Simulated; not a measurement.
**Charge state −1 of As_O in Al2O3 (R-3c)**

Wanted: the geometry of As_O at charge −1 in Al2O3 (R-3c), and the states that it brings. We take a cell of 120 host atoms with 1 O taken out and 1 As put in.

Main program and level: unnamed code; plane-wave PAW DFT, PBEsol; relaxation and single points of a defect supercell at fixed charge in a uniform background.

**1. The structure**

The cell holds 120 atoms: 48 Al, 71 O and 1 As. Cell: a = 9.548 Å, b = 9.548 Å, c = 13.015 Å, α = 90.0°, β = 90.0°, γ = 120.0°. It derives from Al2O3 (space group R-3c). Nearest the centre at fractional (0.680, 0.514, 0.583): As107 at 0.00 Å, Al65 at 1.86 Å, Al91 at 1.86 Å, Al99 at 1.97 Å, Al102 at 1.97 Å, O117 at 2.53 Å, O120 at 2.53 Å, O80 at 2.62 Å. The cell carries charge −1.

Known beforehand: the electronic dielectric constant, (3.30, 3.30, 3.26), and the static one, (9.72, 9.72, 11.81), computed on the host (DFPT, PBEsol).

The cell's shortest repeat is 9.5 Å.

**2. Relaxing the atoms, PBEsol**

The atoms start from small random displacements, which break the site symmetry. Forces are taken at one point at (¼, ¼, ¼). The cell holds 1 electron more than the neutral one, with a uniform background that keeps it neutral on the whole.

Contents of qm1.relax/input.yaml:

```yaml
crystal:
  lattice:
    - [4.77386743, 0.0, 0.0]
    - [-2.38693371, 4.13429047, 0.0]
    - [0.0, 0.0, 13.01480709]
  atoms:
    - { symbol: Al, position: [0.0, 0.0, 0.64792089] }
    - { symbol: Al, position: [0.33333333, 0.66666667, 0.31458755] }
    - { symbol: Al, position: [0.66666667, 0.33333333, 0.98125422] }
    - { symbol: Al, position: [0.0, 0.0, 0.85207911] }
    - { symbol: Al, position: [0.33333333, 0.66666667, 0.51874578] }
    - { symbol: Al, position: [0.66666667, 0.33333333, 0.18541245] }
    - { symbol: Al, position: [0.0, 0.0, 0.14792089] }
    - { symbol: Al, position: [0.33333333, 0.66666667, 0.81458755] }
    - { symbol: Al, position: [0.66666667, 0.33333333, 0.48125422] }
    - { symbol: Al, position: [0.0, 0.0, 0.35207911] }
    - { symbol: Al, position: [0.33333333, 0.66666667, 0.01874578] }
    - { symbol: Al, position: [0.66666667, 0.33333333, 0.68541245] }
    - { symbol: O, position: [0.02747357, 0.66666667, 0.41666667] }
    - { symbol: O, position: [0.3608069, 0.33333333, 0.08333333] }
    - { symbol: O, position: [0.69414023, 0.0, 0.75] }
    - { symbol: O, position: [0.02747357, 0.3608069, 0.91666667] }
    - { symbol: O, position: [0.3608069, 0.02747357, 0.58333333] }
    - { symbol: O, position: [0.69414023, 0.69414023, 0.25] }
    - { symbol: O, position: [0.30585977, 0.30585977, 0.75] }
    - { symbol: O, position: [0.6391931, 0.97252643, 0.41666667] }
    - { symbol: O, position: [0.97252643, 0.6391931, 0.08333333] }
    - { symbol: O, position: [0.0, 0.69414023, 0.75] }
    - { symbol: O, position: [0.33333333, 0.3608069, 0.41666667] }
    - { symbol: O, position: [0.66666667, 0.02747357, 0.08333333] }
    - { symbol: O, position: [0.0, 0.30585977, 0.25] }
    - { symbol: O, position: [0.33333333, 0.97252643, 0.91666667] }
    - { symbol: O, position: [0.66666667, 0.6391931, 0.58333333] }
    - { symbol: O, position: [0.30585977, 0.0, 0.25] }
    - { symbol: O, position: [0.6391931, 0.66666667, 0.91666667] }
    - { symbol: O, position: [0.97252643, 0.33333333, 0.58333333] }
  supercell: [2, 2, 1]
  defects: [{ substitution: { at: 106, symbol: As } }]
total_charge: -1
basis:
  ecutwfc: 420
  xc_grid: 2
hamiltonian:
  xc: pbesol
kpoints:
  mp_grid: { grid: [1, 1, 1], shift: [0.25, 0.25, 0.25] }
scf:
  occupations: { method: fixed }
  max_iter: 100
output:
  forces: true
  charged_corrections: { epsilon: [3.3, 3.3, 3.26], static_epsilon: [9.72, 9.72, 11.81] }
relax:
  f_tol: 0.02
  max_steps: 80
  random_displacement: { seed: 3568 }
checkpoint:
  write: "../qm1.relax.run"
  compress: false
  write_wavefunctions: true
  write_every: 100000
```

On the command line:

```
$ dft run input.yaml --threads 4 --pin off --max-ram 6594MiB --backend cpu --events-out ev --progress --plain --runs-dir out
```

Numbers of over 12 decimals in the logs are rounded to 6 here.

Output:

```text
[... repeated set-up lines and file paths are left out, and long positions are rounded to six places ...]
Engine: dft, aarch64-unknown-linux-gnu
Pseudopotentials: kind: paw
Pseudopotential: Al, paw, valence charge 3, recommended cutoff 420 eV (normal), Al.paw
Pseudopotential: O, paw, valence charge 6, recommended cutoff 420 eV (normal), O.paw
Pseudopotential: As, paw, valence charge 15, recommended cutoff 420 eV (normal), As.paw
Functional definition: PBEsol
  exchange = pbesol_x
  correlation = pbesol_c
Crystal: 120 atoms, lattice volume = 1027.470 Å³
Basis set: ecut = 420 eV, 20023 PW (Γ), exchange–correlation on 128×128×180 points (8 copies of the dense FFT grid, shifted against one another)
Bands: 413, of which v1, the nominal top of the filled ones, is band 293 counted from 1 (292 counted from 0)
Symmetry: 1 space group operations
k-points: 1
Non-local potential: Al, projectors of the file, l = 0: 2, l = 1: 2, l = 2: 1
Non-local potential: O, projectors of the file, l = 0: 2, l = 1: 2, l = 2: 1
Non-local potential: As, projectors of the file, l = 0: 2, l = 1: 2, l = 2: 3, l = 3: 1
PAW form: soft (Blöchl's): semilocal exchange-correlation on the pseudo side does not see the compensation charge
PAW frozen core: Al, regenerated for the run's functional, and the local potential with it (the file was generated under x = pbe(κ = 0.804, μ = 0.219515), c = pbe(β = 0.066725))
PAW frozen core: O, regenerated for the run's functional, and the local potential with it (the file was generated under x = pbe(κ = 0.804, μ = 0.219515), c = pbe(β = 0.066725))
PAW frozen core: As, regenerated for the run's functional, and the local potential with it (the file was generated under x = pbe(κ = 0.804, μ = 0.219515), c = pbe(β = 0.066725))
PAW one-centre angular grid: Al, 110 points (default); XC on 64 Gauss nodes
PAW one-centre angular grid: O, 110 points (default); XC on 64 Gauss nodes
PAW one-centre angular grid: As, 590 points (default); XC on 64 Gauss nodes
Initial density: superposition of atomic densities (neutral atoms scaled as one to the charged cell's electrons: chi_scale 0, normalization atom), corrected by the library's trained network
Initial wavefunctions: pseudopotential atomic-orbital guess
Functional: x = pbesol(κ = 0.804, μ = 0.123457), c = pbesol(β = 0.046)
SCF iter   1: F=—  HF=-69967.275946 eV  |F-HF|=—  |Δ(HF+E_count)|=         —  Δρ=2.00e-2  dr2=3.55e0  ethr=1.77e-3  ⟨swp⟩=4.0  Hψ=1307  notcnv=0  defer=116
preconditioner: auto → Resta (q_TF=auto, 2.485 Å⁻¹)  ε∞=3.6  [insulator: Δε(μ)=4.169 eV  Ē_g=17.253 eV  n_scr=286 (ndim 8)  ℏωp=27.8 eV  f_vac=0.000  ε∞_Penn≈3.6]
SCF iter   2: F=—  HF=-69966.200387 eV  |F-HF|=—  |Δ(HF+E_count)|=    1.08e0  Δρ=3.13e-3  dr2=1.60e-1  ethr=6.06e-4  ⟨swp⟩=2.0  Hψ=634  notcnv=0  defer=118
SCF iter   3: F=—  HF=-69966.168283 eV  |F-HF|=—  |Δ(HF+E_count)|=   3.21e-2  Δρ=1.72e-3  dr2=4.86e-2  ethr=2.73e-5  ⟨swp⟩=3.0  Hψ=592  notcnv=0  defer=118
SCF iter   4: F=—  HF=-69966.155069 eV  |F-HF|=—  |Δ(HF+E_count)|=   1.32e-2  Δρ=4.01e-4  dr2=1.22e-3  ethr=8.29e-6  ⟨swp⟩=3.0  Hψ=641  notcnv=0  defer=118
SCF iter   5: F=—  HF=-69966.156057 eV  |F-HF|=—  |Δ(HF+E_count)|=   9.88e-4  Δρ=2.57e-4  dr2=4.83e-4  ethr=2.09e-7  ⟨swp⟩=2.0  Hψ=590  notcnv=0  defer=118
SCF iter   6: F=—  HF=-69966.155926 eV  |F-HF|=—  |Δ(HF+E_count)|=   1.31e-4  Δρ=3.52e-5  dr2=7.15e-6  ethr=8.25e-8  ⟨swp⟩=2.0  Hψ=590  notcnv=0  defer=118
SCF iter   7: F=-69966.155927 eV  HF=-69966.155928 eV  |F-HF|=8.99e-7  |Δ(HF+E_count)|=   2.00e-6  Δρ=1.30e-5  dr2=1.31e-6  ethr=1.22e-9  ⟨swp⟩=4.0  Hψ=1220  notcnv=0
SCF 1 converged in 7 iterations: F = -69966.155927 eV  dr2 = 1.31e-6
  greatest PAW one-centre occupation: 1.000 electrons in one spin orbital (limit 2), on the As atom at site 106 (counted from 0), in its partial waves of l = 2
relax step   1: F+E_penalty+E_count = -69966.15592701 eV  Δ(F+E_penalty+E_count) = +0.000e0 eV  max|allowed force component| = 1.513e1 eV/Å  Δτ_max = 0.0000 Å  (7 SCF iters, dr2 threshold 1.00e-5 eV, accepted)
[... the SCF cycles and remarks between the steps are left out from here to the last step ...]
relax step   2: F+E_penalty+E_count = -69973.73885291 eV  Δ(F+E_penalty+E_count) = -7.583e0 eV  max|allowed force component| = 4.571e0 eV/Å  Δτ_max = 0.1947 Å  (6 SCF iters, dr2 threshold 1.00e-4 eV, accepted)
relax step   3: F+E_penalty+E_count = -69977.57369301 eV  Δ(F+E_penalty+E_count) = -3.835e0 eV  max|allowed force component| = 2.328e0 eV/Å  Δτ_max = 0.2000 Å  (6 SCF iters, dr2 threshold 1.00e-4 eV, accepted)
relax step   4: F+E_penalty+E_count = -69977.86542847 eV  Δ(F+E_penalty+E_count) = -2.917e-1 eV  max|allowed force component| = 6.693e-1 eV/Å  Δτ_max = 0.1056 Å  (6 SCF iters, dr2 threshold 1.00e-4 eV, accepted)
relax step   5: F+E_penalty+E_count = -69978.05212132 eV  Δ(F+E_penalty+E_count) = -1.867e-1 eV  max|allowed force component| = 1.451e-1 eV/Å  Δτ_max = 0.0372 Å  (5 SCF iters, dr2 threshold 3.70e-5 eV, accepted)
relax step   6: F+E_penalty+E_count = -69978.06004349 eV  Δ(F+E_penalty+E_count) = -7.922e-3 eV  max|allowed force component| = 1.920e-2 eV/Å  Δτ_max = 0.0066 Å  (5 SCF iters, dr2 threshold 1.32e-6 eV, accepted)
iter 1 solved again at ethr=1.02e-10 eV; its pass at ethr=3.10e-3 eV (dr2=6.00e-7 eV) is discarded
SCF iter   1: F=—  HF=-69978.059163 eV  |F-HF|=—  |Δ(HF+E_count)|=         —  Δρ=9.48e-6  dr2=6.04e-7  ethr=1.02e-10  ⟨swp⟩=1.0  Hψ=922  notcnv=0  defer=116
SCF iter   2: F=—  HF=-69978.060044 eV  |F-HF|=—  |Δ(HF+E_count)|=   8.80e-4  Δρ=4.19e-6  dr2=1.41e-7  ethr=1.02e-10  ⟨swp⟩=2.0  Hψ=585  notcnv=0  defer=116
SCF iter   3: F=-69978.060044 eV  HF=-69978.060044 eV  |F-HF|=6.98e-9  |Δ(HF+E_count)|=   4.05e-9  Δρ=2.06e-6  dr2=3.85e-8  ethr=1.71e-11  ⟨swp⟩=3.0  Hψ=929  notcnv=0
SCF 7 converged in 3 iterations: F = -69978.060044 eV  dr2 = 3.85e-8
relax step   7: F+E_penalty+E_count = -69978.06004365 eV  Δ(F+E_penalty+E_count) = -1.566e-7 eV  max|allowed force component| = 1.939e-2 eV/Å  Δτ_max = 0.0000 Å  (3 SCF iters, accepted)
NSCF: frozen V_eff on 1 k-points
the band table was solved once a step of the walk had ended and its energy, with any forces and stress, was formed, with the checks that follow a solve (2089 applications of the Hamiltonian). They found nothing against the state; [...]
SCF converged after 3 iterations
Free energy (F): -69978.060044 eV
Harris-Foulkes:  -69978.060044 eV  (|F-HF|=6.98e-9)
Internal energy: -69978.060044 eV  (E = F + TS)
E sigma→0 (E₀):  -69978.060044 eV
Fermi energy:    11.034096 eV
--- Per-component energies (eV) ---
  E_band       = 603.972309
  E_kinetic    = 14118.749093
  E_local      = -25092.195299  (includes V_loc(G=0)·N_el)
  E_nonlocal   = 3212.695650
  E_hartree    = 9612.072704
  E_xc         = -7298.464006
  E_vxc        = -8325.883422  (∫ρ·V_xc dr)
  E_paw        = -34486.996119  (= ΣΔE_a)
  E_vpaw       = -2533.719483  (= ΣTr[D̂ρ^β])
  E_aug_tail   = 0.179590  (compensation charges beyond the density's cutoff)
  E_ewald      = -30048.492200
  E_core_change = 4.390543  (= ΣΔE_core)
  E_smearing   = -0.000000  (= −TS)
  E_closure    = 0.000000  (closes the sum)
  E_deformation_potential = -18.813026  (in the stress; not in F)
  Σ components = -69978.060044   (vs F -69978.060044, Δ=0.00e0)
--- Forces (eV/Å), atoms counted from 1 ---
  atom   1  Al     0.00072225     0.00018939    -0.00616370
  atom   2  Al    -0.00097831     0.00127496     0.00557531
  [... 62 atoms left out ...]
  atom  65  Al     0.00707499    -0.01336217     0.00782545
  [... 7 atoms left out ...]
  atom  73  O      0.00317934     0.00895116    -0.00138286
  [... 6 atoms left out ...]
  atom  80  O     -0.00131820     0.00433009    -0.00336964
  [... 10 atoms left out ...]
  atom  91  Al    -0.01291941     0.00286298    -0.00540500
  [... 7 atoms left out ...]
  atom  99  Al     0.00290269     0.00775503    -0.00124928
  [... 2 atoms left out ...]
  atom 102  Al     0.00751498     0.00523816     0.00232155
  [... 4 atoms left out ...]
  atom 107  As    -0.01188541    -0.01939405    -0.00167236
  [... 1 atom left out ...]
  atom 109  O     -0.00003571    -0.00324273    -0.00194702
  [... 7 atoms left out ...]
  atom 117  O      0.00119554    -0.00111081     0.00338438
  [... 2 atoms left out ...]
  atom 120  O      0.00005542    -0.00162010    -0.00170728
  max |Σ_I F_I| component: 1.99e-5 eV/Å
--- Charged-cell corrections in eV (Makov–Payne, q = -1.000 e, ε = [9.720, 9.720, 11.810]) ---
  F (periodic)     = -69978.060044  (uncorrected; the corrections below are reported, never added to it)
  E_corr1          = +0.191197  (monopole, q²α_M/2ε̄L, of the cell on which ε is isotropic)
  F Makov-Payne    = -69977.868847  (F + E_corr1; no measured alignment; for a localised charge, not one spread in a band: unchecked)
  no potential alignment in this run, which stands beside a crystal: run the host's input off dft write-host-input, and read the two finished runs by dft place-levels (neither reads a slab, a wire or a sheet, whose cell leaves a vacuum)
--- Band table (eV) ---
  k-point 0: bands = ["-21.8257", "-21.8115", "-21.7570", "-21.7422", [... 405 left out ...] "20.9730", "21.0011", "21.0457", "21.0746"]
--- Relaxed structure (7 steps of the walk, 7 accepted, 0 SCFs on fresh bases) ---
  F+E_penalty+E_count = -69978.06004365 eV   max|allowed force component| = 1.939e-2 eV/Å
  atoms:
    - { symbol: Al, position: [0.003415, 0.004593, 0.648229] }
    - { symbol: Al, position: [0.170148, 0.332099, 0.313819] }
    [... 62 atoms left out ...]
    - { symbol: Al, position: [0.662932, 0.296008, 0.510721] }
    [... 7 atoms left out ...]
    - { symbol: O, position: [0.507579, 0.317144, 0.405909] }
    [... 6 atoms left out ...]
    - { symbol: O, position: [0.826570, 0.481480, 0.405013] }
    [... 10 atoms left out ...]
    - { symbol: Al, position: [0.462860, 0.495872, 0.655382] }
    [... 7 atoms left out ...]
    - { symbol: Al, position: [0.845231, 0.666229, 0.471936] }
    [... 2 atoms left out ...]
    - { symbol: Al, position: [0.833232, 0.678327, 0.694297] }
    [... 4 atoms left out ...]
    - { symbol: As, position: [0.663498, 0.496485, 0.583158] }
    [... 1 atom left out ...]
    - { symbol: O, position: [0.648591, 0.659667, 0.761245] }
    [... 7 atoms left out ...]
    - { symbol: O, position: [0.840249, 0.833032, 0.585770] }
    [... 2 atoms left out ...]
    - { symbol: O, position: [0.999983, 0.673255, 0.580409] }
```

Elapsed: 2.1 min, on 4 threads of Arm Neoverse V2, shared host; peak memory 2.5 GiB; 8 min of CPU time.

Relaxation path:

```csv
step,energy less that of the first step (eV),largest force component (eV/Å)
1,0.0000,15.1282
2,-7.5829,4.5706
3,-11.4178,2.3284
4,-11.7095,0.6693
5,-11.8962,0.1451
6,-11.9041,0.0192
7,-11.9041,0.0194
```

The atoms that moved most (Å, from the sites as typed, ahead of the random displacement, the mean shift of all atoms taken out):

```
 atom      dx      dy      dz  length
 Al91  -0.336  -0.031   0.100   0.352
 Al65   0.141  -0.306  -0.101   0.352
  O82  -0.122  -0.051   0.138   0.191
  O73   0.017  -0.131  -0.137   0.190
 O109  -0.075   0.059   0.149   0.177
  O80   0.088  -0.037  -0.149   0.177
Al102  -0.058   0.099   0.119   0.165
 Al99   0.114  -0.001  -0.118   0.164
```

The largest force component ends at 0.0194 eV/Å, within the tolerance of 0.02 eV/Å. The energy fell by 11.90 eV, counted from the randomly displaced start.

Neighbours of As107 at the end:

| atom | distance (Å) |
| --- | --- |
| Al91 | 2.131 |
| Al65 | 2.131 |
| Al102 | 2.218 |
| Al99 | 2.218 |
| O120 | 2.784 |
| O117 | 2.784 |
| O82 | 2.814 |
| O73 | 2.814 |
| O109 | 2.836 |
| O80 | 2.836 |

[end of part 1 of 3]

[Logs are printed without paths, hosts, clocks, repeated set-up lines and the standing remarks that a program may print on its own settings, such as how far it seeks lower states.]

[Hosts, paths, dates, database ids (printed as entryN), source tags and the programs' standing remarks are cut or masked in the printed files.]

[A defect's name tells the site on which it was built; relaxed atoms can leave that site.]

[For some hosts the program warned that the k-mesh of the response run may be too coarse for force constants and the static dielectric constant; such warnings are not shown here.]
